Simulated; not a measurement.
An input for the program (SiS2 (layers cut from the bulk crystal)):

```yaml
crystal:
  lattice:
    - [7.535105924, 0.0, 0.0]
    - [0.0, 5.7924279103, 0.0]
    - [0.0, 0.0, 29.6]
  atoms:
    - { symbol: S, position: [0.6343013665, 0.0065079248, 0.4462796745] }
    - { symbol: S, position: [0.8656986335, 0.5065079248, 0.4462796745] }
    - { symbol: S, position: [0.1152475118, 0.9884982875, 0.4544088449] }
    - { symbol: S, position: [0.3847524882, 0.4884982875, 0.4544088449] }
    - { symbol: Si, position: [0.864458159, 0.8471403205, 0.4739566367] }
    - { symbol: Si, position: [0.635541841, 0.3471403205, 0.4739566367] }
    - { symbol: Si, position: [0.364458159, 0.5241198995, 0.5260433633] }
    - { symbol: Si, position: [0.135541841, 0.0241198995, 0.5260433633] }
    - { symbol: S, position: [0.8847524882, 0.8827619325, 0.5455911551] }
    - { symbol: S, position: [0.6152475118, 0.3827619325, 0.5455911551] }
    - { symbol: S, position: [0.1343013665, 0.3647522952, 0.5537203255] }
    - { symbol: S, position: [0.3656986335, 0.8647522952, 0.5537203255] }
  periodic: [true, true, false]
kpoints:
  mp_grid: { grid: [2, 4, 1] }
  band_path:
    path: [[0, 0, 0], [0.5, 0, 0], [0.5, 0.5, 0], [0, 0.5, 0], [0, 0, 0]]
    npoints: 10
hamiltonian:
  xc: pbesol
  pseudopotentials: { kind: paw, paw: { folder: soft_1 }, xc_functional: pbe }
scf:
  occupations: { method: fermi_dirac, width: 0.02 }
  n_extra_bands: 8
output:
  eigenvalues: true
  forces: true
  stress: true
  write_density: true
  write_potential: true
  elf: true
  volumetric_format: npy
```

```sh
dft run input.yaml --threads 4 --pin off --max-ram 17510MiB --backend cpu --events-out ev --progress --plain --runs-dir out
```

Question: How long will it take on 4 threads of Intel Xeon 6975P-C (Granite Rapids), shared host, and how much memory?

It took 22 s; on shared hardware allow 11 s to 45 s. Peak host memory was 2.1 GiB. The sizes that set the cost: 25253 plane waves a state, 6 irreducible k points and 9 SCF cycles.

[Paths, hosts, dates, memory and timing lines, banners, echoed tables and standing remarks are left out of the program output.]

[Logs are printed without paths, hosts, clocks, repeated set-up lines and the standing remarks that a program may print on its own settings, such as how far it seeks lower states.]

[Runs of the session that timed out or met a known fault of the program may be left out.]

[Cells called generated may have been cut or substituted from an entry of the Crystallography Open Database or the Materials Project.]

[Hosts, paths, dates, database ids (printed as entryN), source tags and the programs' standing remarks are cut or masked in the printed files.]
